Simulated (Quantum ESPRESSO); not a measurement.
## MnRh: magnetism against uniaxial strain

Wanted: the trend of the moments of MnRh with uniaxial strain.

Method: PBE; plane waves with GBRV 1.5 PBE potentials, no spin-orbit coupling, in Quantum ESPRESSO 7.5.

### 1. The structure

The structure is cubic, space group Pm-3m (No. 221). Conventional cell: a = 3.044 Å, b = 3.044 Å, c = 3.044 Å, α = 90.00°, β = 90.00°, γ = 90.00°. Mn has 8 Rh at 2.64 Å nearest. Nearest to Rh lie 8 Mn at 2.64 Å. Farther neighbours are not listed.

The cell comes from the Crystallography Open Database.

### 2. Factor along z 0.94, ferro +

Lengths along Cartesian z scale by the factor. Atoms keep their fractional places. Seeded atoms are those given a starting moment.

File pw.in:

```
&CONTROL
  calculation = 'scf'
  prefix = 'pwscf'
  outdir = './tmp'
  pseudo_dir = './pseudo'
  disk_io = 'nowf'
  tprnfor = .true.
  tstress = .true.
/
&SYSTEM
  ibrav = 0
  nat = 2
  ntyp = 2
  ecutwfc = 40
  ecutrho = 280
  nbnd = 24
  occupations = 'smearing'
  smearing = 'fd'
  degauss = 0.00734986
  nspin = 2
  starting_magnetization(1) = 0.2333
  starting_magnetization(2) = 0
/
&ELECTRONS
  conv_thr = 4d-09
  electron_maxstep = 150
  mixing_beta = 0.3
/
ATOMIC_SPECIES
Mn     54.9380 mn_pbe_v1.5.uspp.F.UPF
Rh    102.9055 rh_pbe_v1.4.uspp.F.UPF
CELL_PARAMETERS angstrom
   3.0440000000    0.0000000000    0.0000000000
   0.0000000000    3.0440000000    0.0000000000
   0.0000000000    0.0000000000    2.8613600000
ATOMIC_POSITIONS crystal
Mn      0.0000000000    0.0000000000    0.0000000000
Rh      0.5000000000    0.5000000000    0.5000000000
K_POINTS automatic
10 10 10 0 0 0
```

The run is started by

```sh
$ OMP_NUM_THREADS=1 mpirun -n 2 pw.x -nk 2 -in pw.in > pw.out
```

Log:

```text
Program PWSCF v.7.5 starts

     Message from routine setup:
     using ibrav=0 with symmetry is DISCOURAGED, use correct ibrav instead

     K-points division:     npool     =       2
     Subspace diagonalization in iterative solution of the eigenvalue problem:

     bravais-lattice index     =            0
     lattice parameter (alat)  =       5.7523  a.u.
     unit-cell volume          =     178.9198 (a.u.)^3
     number of atoms/cell      =            2
     number of atomic types    =            2
     number of electrons       =        30.00
     number of Kohn-Sham states=           24
     kinetic-energy cutoff     =      40.0000  Ry
     charge density cutoff     =     280.0000  Ry
     scf convergence threshold =      4.0E-09
     mixing beta               =       0.3000
     number of iterations used =            8  plain     mixing
     Exchange-correlation=  SLA  PW   PBX  PBC
                           (   1   4   3   4   0   0   0)

     celldm(1)=   5.752326  celldm(2)=   0.000000  celldm(3)=   0.000000
     celldm(4)=   0.000000  celldm(5)=   0.000000  celldm(6)=   0.000000

     crystal axes: (cart. coord. in units of alat)
               a(1) = (   1.000000   0.000000   0.000000 )
               a(2) = (   0.000000   1.000000   0.000000 )
               a(3) = (   0.000000   0.000000   0.940000 )

     reciprocal axes: (cart. coord. in units 2 pi/alat)
               b(1) = (  1.000000  0.000000  0.000000 )
               b(2) = (  0.000000  1.000000  0.000000 )
               b(3) = (  0.000000  0.000000  1.063830 )

     PseudoPot. # 1 for Mn read from file:
     mn_pbe_v1.5.uspp.F.UPF
     Pseudo is Ultrasoft + core correction, Zval = 15.0

     PseudoPot. # 2 for Rh read from file:
     rh_pbe_v1.4.uspp.F.UPF
     Pseudo is Ultrasoft + core correction, Zval = 15.0

     atomic species   valence    mass     pseudopotential
     Mn               15.00    54.93800     Mn( 1.00)
     Rh               15.00   102.90550     Rh( 1.00)

     Starting magnetic structure
     atomic species   magnetization
     Mn              0.233
     Rh              0.000

     16 Sym. Ops., with inversion, found

   Cartesian axes

     site n.     atom                  positions (alat units)
         1        Mn     tau(   1) = (   0.0000000   0.0000000   0.0000000  )
         2        Rh     tau(   2) = (   0.5000000   0.5000000   0.4700000  )

     number of k points=   126  Fermi-Dirac smearing, width (Ry)=  0.0073

     Number of k-points >= 100: set verbosity='high' to print them.

     Dense  grid:    14097 G-vectors     FFT dimensions: (  32,  32,  30)

     Smooth grid:     6089 G-vectors     FFT dimensions: (  24,  24,  24)

     Check: negative core charge=   -0.000034
     Generating pointlists ...
     new r_m :   0.3502 (alat units)  2.0147 (a.u.) for type    1
     new r_m :   0.3502 (alat units)  2.0147 (a.u.) for type    2

     Initial potential from superposition of free atoms

     starting charge      28.9998, renormalised to      30.0000

     negative rho (up, down):  2.967E-02 2.979E-02
     Starting wfcs are   25 randomized atomic wfcs

     Self-consistent Calculation

     iteration #  1     ecut=    40.00 Ry     beta= 0.30
     Davidson diagonalization with overlap
     ethr =  1.00E-02,  avg # of iterations =  4.1

     negative rho (up, down):  2.982E-02 3.030E-02

     total energy              =    -382.06052090 Ry
     estimated scf accuracy    <       1.89778029 Ry

     total magnetization       =     3.07 Bohr mag/cell
     absolute magnetization    =     3.08 Bohr mag/cell

     iteration #  2     ecut=    40.00 Ry     beta= 0.30
     Davidson diagonalization with overlap
     ethr =  6.33E-03,  avg # of iterations =  2.0

     negative rho (up, down):  3.031E-02 3.090E-02

     total energy              =    -381.90580256 Ry
     estimated scf accuracy    <       3.96971662 Ry

     total magnetization       =     2.38 Bohr mag/cell
     absolute magnetization    =     2.41 Bohr mag/cell

     [... further iterations left out ...]

     iteration # 13     ecut=    40.00 Ry     beta= 0.30
     Davidson diagonalization with overlap
     ethr =  1.67E-10,  avg # of iterations =  2.0

     negative rho (up, down):  2.912E-02 3.202E-02

     total energy              =    -382.43257711 Ry
     estimated scf accuracy    <       0.00000001 Ry

     total magnetization       =     4.05 Bohr mag/cell
     absolute magnetization    =     4.11 Bohr mag/cell

     iteration # 14     ecut=    40.00 Ry     beta= 0.30
     Davidson diagonalization with overlap
     ethr =  3.94E-11,  avg # of iterations =  1.6

     negative rho (up, down):  2.912E-02 3.202E-02

     Magnetic moment per site  (integrated on atomic sphere of radius R)
     atom   1 (R=0.350)  charge= 13.4538  magn=  3.3887
     atom   2 (R=0.350)  charge= 12.9532  magn=  0.5580

     End of self-consistent calculation

     Number of k-points >= 100: set verbosity='high' to print the bands.

     the Fermi energy is    19.3184 ev

!    total energy              =    -382.43257712 Ry
     estimated scf accuracy    <          1.3E-09 Ry
     smearing contrib. (-TS)   =      -0.00372307 Ry
     internal energy E=F+TS    =    -382.42885405 Ry

     The total energy is F=E-TS. E is the sum of the following terms:
     one-electron contribution =    -113.75568512 Ry
     hartree contribution      =      78.62736246 Ry
     xc contribution           =     -56.70068809 Ry
     ewald contribution        =    -290.59984330 Ry

     total magnetization       =     4.05 Bohr mag/cell
     absolute magnetization    =     4.11 Bohr mag/cell

     convergence has been achieved in  14 iterations

     negative rho (up, down):  2.912E-02 3.202E-02

     Forces acting on atoms (cartesian axes, Ry/au):

     atom    1 type  1   force =     0.00000000    0.00000000    0.00000000
     atom    2 type  2   force =     0.00000000    0.00000000    0.00000000

     Total force =     0.000000     Total SCF correction =     0.000000

     Computing stress (Cartesian axis) and pressure

     negative rho (up, down):  2.912E-02 3.202E-02
          total   stress  (Ry/bohr**3)                   (kbar)     P=      101.36
   0.00047820   0.00000000   0.00000000           70.35        0.00        0.00
   0.00000000   0.00047820   0.00000000            0.00       70.35        0.00
   0.00000000   0.00000000   0.00111080            0.00        0.00      163.40

=------------------------------------------------------------------------------=
   JOB DONE.
=------------------------------------------------------------------------------=
```

The job ended after 16 s (2 MPI ranks of AMD EPYC 9R45, shared host; peak memory 0.27 GiB; 33 s of CPU time).

Spin moment in the atom's sphere by atom:

| atom | spin moment in the atom's sphere (μB) |
| --- | --- |
| Mn1 | 3.39 |
| Rh2 | 0.56 |

Numbers from this step:

```
smearing term TS       : 0.05065 eV
pressure               : 10.14 GPa
magnetization          : 4.054 μB
absolute magnetization : 4.112 μB
final state            : ferromagnetic
```

### 3. Factor along z 0.94, antiferro q=(1/2,1/2,1/2) +-

The wavevector q is in fractions of the reciprocal vectors of the crystal's primitive cell, as the cells of these inputs are built from it; moments change sign between cells as cos(2π q·R).

File pw.in:

```
&CONTROL
  calculation = 'scf'
  prefix = 'pwscf'
  outdir = './tmp'
  pseudo_dir = './pseudo'
  disk_io = 'nowf'
  tprnfor = .true.
  tstress = .true.
/
&SYSTEM
  ibrav = 0
  nat = 4
  ntyp = 3
  ecutwfc = 40
  ecutrho = 280
  nbnd = 39
  occupations = 'smearing'
  smearing = 'fd'
  degauss = 0.00734986
  nspin = 2
  starting_magnetization(1) = 0.2333
  starting_magnetization(2) = -0.2333
  starting_magnetization(3) = 0
/
&ELECTRONS
  conv_thr = 8d-09
  electron_maxstep = 150
  mixing_beta = 0.3
/
ATOMIC_SPECIES
Mn1    54.9380 mn_pbe_v1.5.uspp.F.UPF
Mn2    54.9380 mn_pbe_v1.5.uspp.F.UPF
Rh    102.9055 rh_pbe_v1.4.uspp.F.UPF
CELL_PARAMETERS angstrom
   6.0880000000    0.0000000000    0.0000000000
   3.0440000000    3.0440000000    0.0000000000
   3.0440000000    0.0000000000    2.8613600000
ATOMIC_POSITIONS crystal
Mn1     0.0000000000    0.0000000000    0.0000000000
Mn2     0.5000000000    0.0000000000    0.0000000000
Rh      0.7500000000    0.5000000000    0.5000000000
Rh      0.2500000000    0.5000000000    0.5000000000
K_POINTS automatic
5 10 10 0 0 0
```

Log:

```text
     [... lines left out ...]
Program PWSCF v.7.5 starts
     [... lines left out ...]
     number of atoms/cell      =            4
     [... lines left out ...]
     number of electrons       =        60.00
     number of Kohn-Sham states=           39
     kinetic-energy cutoff     =      40.0000  Ry
     charge density cutoff     =     280.0000  Ry
     scf convergence threshold =      8.0E-09
     [... lines left out ...]
     16 Sym. Ops., with inversion, found
     [... lines left out ...]
     number of k points=    63  Fermi-Dirac smearing, width (Ry)=  0.0073
     [... lines left out ...]
     iteration # 15     ecut=    40.00 Ry     beta= 0.30
     [... lines left out ...]
     Magnetic moment per site  (integrated on atomic sphere of radius R)
     atom   1 (R=0.175)  charge= 13.4581  magn=  3.3520
     atom   2 (R=0.175)  charge= 13.4580  magn= -3.3519
     atom   3 (R=0.175)  charge= 12.9646  magn=  0.0000
     atom   4 (R=0.175)  charge= 12.9646  magn=  0.0000
     [... lines left out ...]
     the Fermi energy is    19.2170 ev
!    total energy              =    -764.86020702 Ry
     estimated scf accuracy    <          4.0E-09 Ry
     smearing contrib. (-TS)   =      -0.01140833 Ry
     [... lines left out ...]
     total magnetization       =     0.00 Bohr mag/cell
     absolute magnetization    =     7.15 Bohr mag/cell
     convergence has been achieved in  15 iterations
     [... lines left out ...]
     Total force =     0.000000     Total SCF correction =     0.000000
     [... lines left out ...]
          total   stress  (Ry/bohr**3)                   (kbar)     P=       88.05
     [... lines left out ...]
```

Wall time 44 s (2 MPI ranks); peak memory 0.38 GiB.

Spin moment in the atom's sphere by atom:

```csv
atom,spin moment in the atom's sphere (μB)
Mn1,3.35
Mn2,-3.35
Rh3,0.00
Rh4,0.00
```

This step gave:

```yaml
smearing_term_ts: 0.1552 eV
pressure: 8.805 GPa
magnetization: 0 μB
absolute_magnetization: 7.146 μB
final_state: antiferromagnetic
```

### 4. Factor along z 0.94, no spin polarisation

File pw.in:

```
&CONTROL
  calculation = 'scf'
  prefix = 'pwscf'
  outdir = './tmp'
  pseudo_dir = './pseudo'
  disk_io = 'nowf'
  tprnfor = .true.
  tstress = .true.
/
&SYSTEM
  ibrav = 0
  nat = 2
  ntyp = 2
  ecutwfc = 40
  ecutrho = 280
  nbnd = 22
  occupations = 'smearing'
  smearing = 'fd'
  degauss = 0.00734986
/
&ELECTRONS
  conv_thr = 4d-09
  electron_maxstep = 150
  mixing_beta = 0.3
/
ATOMIC_SPECIES
Mn     54.9380 mn_pbe_v1.5.uspp.F.UPF
Rh    102.9055 rh_pbe_v1.4.uspp.F.UPF
CELL_PARAMETERS angstrom
   3.0440000000    0.0000000000    0.0000000000
   0.0000000000    3.0440000000    0.0000000000
   0.0000000000    0.0000000000    2.8613600000
ATOMIC_POSITIONS crystal
Mn      0.0000000000    0.0000000000    0.0000000000
Rh      0.5000000000    0.5000000000    0.5000000000
K_POINTS automatic
10 10 10 0 0 0
```

Log:

```text
     [... lines left out ...]
Program PWSCF v.7.5 starts
     [... lines left out ...]
     number of atoms/cell      =            2
     [... lines left out ...]
     number of electrons       =        30.00
     number of Kohn-Sham states=           22
     kinetic-energy cutoff     =      40.0000  Ry
     charge density cutoff     =     280.0000  Ry
     scf convergence threshold =      4.0E-09
     [... lines left out ...]
     16 Sym. Ops., with inversion, found
     [... lines left out ...]
     number of k points=   126  Fermi-Dirac smearing, width (Ry)=  0.0073
     [... lines left out ...]
     iteration # 13     ecut=    40.00 Ry     beta= 0.30
     [... lines left out ...]
     the Fermi energy is    19.1636 ev
!    total energy              =    -382.36013928 Ry
     estimated scf accuracy    <          1.9E-10 Ry
     smearing contrib. (-TS)   =      -0.01407363 Ry
     [... lines left out ...]
     convergence has been achieved in  13 iterations
     [... lines left out ...]
     Total force =     0.000000     Total SCF correction =     0.000000
     [... lines left out ...]
          total   stress  (Ry/bohr**3)                   (kbar)     P=      -90.48
     [... lines left out ...]
```

Run time: 8.4 s. Hardware: 2 MPI ranks; peak memory 0.22 GiB; 16 s of CPU time.

Numbers from this step:

| Quantity | Value |
| --- | --- |
| smearing term TS | 0.1915 eV |
| pressure | -9.048 GPa |
| final state | non-magnetic (no spin polarisation) |

### 5. Factor along z 1.06, ferro +

Edit pw.in of step 4 so:

```diff
@@ -15,3 +15,3 @@
   ecutrho = 280
-  nbnd = 22
+  nbnd = 24
   occupations = 'smearing'
@@ -19,2 +19,5 @@
   degauss = 0.00734986
+  nspin = 2
+  starting_magnetization(1) = 0.2333
+  starting_magnetization(2) = 0
 /
@@ -31,3 +34,3 @@
    0.0000000000    3.0440000000    0.0000000000
-   0.0000000000    0.0000000000    2.8613600000
+   0.0000000000    0.0000000000    3.2266400000
 ATOMIC_POSITIONS crystal
```

Log:

```text
     [... lines left out ...]
Program PWSCF v.7.5 starts
     [... lines left out ...]
     number of atoms/cell      =            2
     [... lines left out ...]
     number of electrons       =        30.00
     number of Kohn-Sham states=           24
     kinetic-energy cutoff     =      40.0000  Ry
     charge density cutoff     =     280.0000  Ry
     scf convergence threshold =      4.0E-09
     [... lines left out ...]
     16 Sym. Ops., with inversion, found
     [... lines left out ...]
     number of k points=   126  Fermi-Dirac smearing, width (Ry)=  0.0073
     [... lines left out ...]
     iteration # 13     ecut=    40.00 Ry     beta= 0.30
     [... lines left out ...]
     Magnetic moment per site  (integrated on atomic sphere of radius R)
     atom   1 (R=0.365)  charge= 13.5097  magn=  3.6201
     atom   2 (R=0.365)  charge= 13.1556  magn=  0.4550
     [... lines left out ...]
     the Fermi energy is    16.5017 ev
!    total energy              =    -382.43205548 Ry
     estimated scf accuracy    <          6.8E-10 Ry
     smearing contrib. (-TS)   =      -0.00438983 Ry
     [... lines left out ...]
     total magnetization       =     4.16 Bohr mag/cell
     absolute magnetization    =     4.24 Bohr mag/cell
     convergence has been achieved in  13 iterations
     [... lines left out ...]
     Total force =     0.000000     Total SCF correction =     0.000000
     [... lines left out ...]
          total   stress  (Ry/bohr**3)                   (kbar)     P=     -109.27
     [... lines left out ...]
```

The job ended after 17 s (2 MPI ranks; peak memory 0.33 GiB).

Numbers from this step:

- smearing term TS: 0.05973 eV
- pressure: -10.93 GPa
- magnetization: 4.159 μB
- absolute magnetization: 4.24 μB
- final state: ferromagnetic
- largest moment: 3.620 μB

[end of part 1 of 2]

[Logs and program files are shortened in this print: banners, set-up blocks, solver, clock and traceback lines can be left out without a mark of their own.]

[Logs are printed without paths, hosts, clocks, repeated set-up lines and the standing remarks that a program may print on its own settings, such as how far it seeks lower states.]

[Hosts, paths, dates, database ids (printed as entryN), source tags and the programs' standing remarks are cut or masked in the printed files.]

[Where a cell is said to come from a database of computed structures, the database is the Materials Project.]
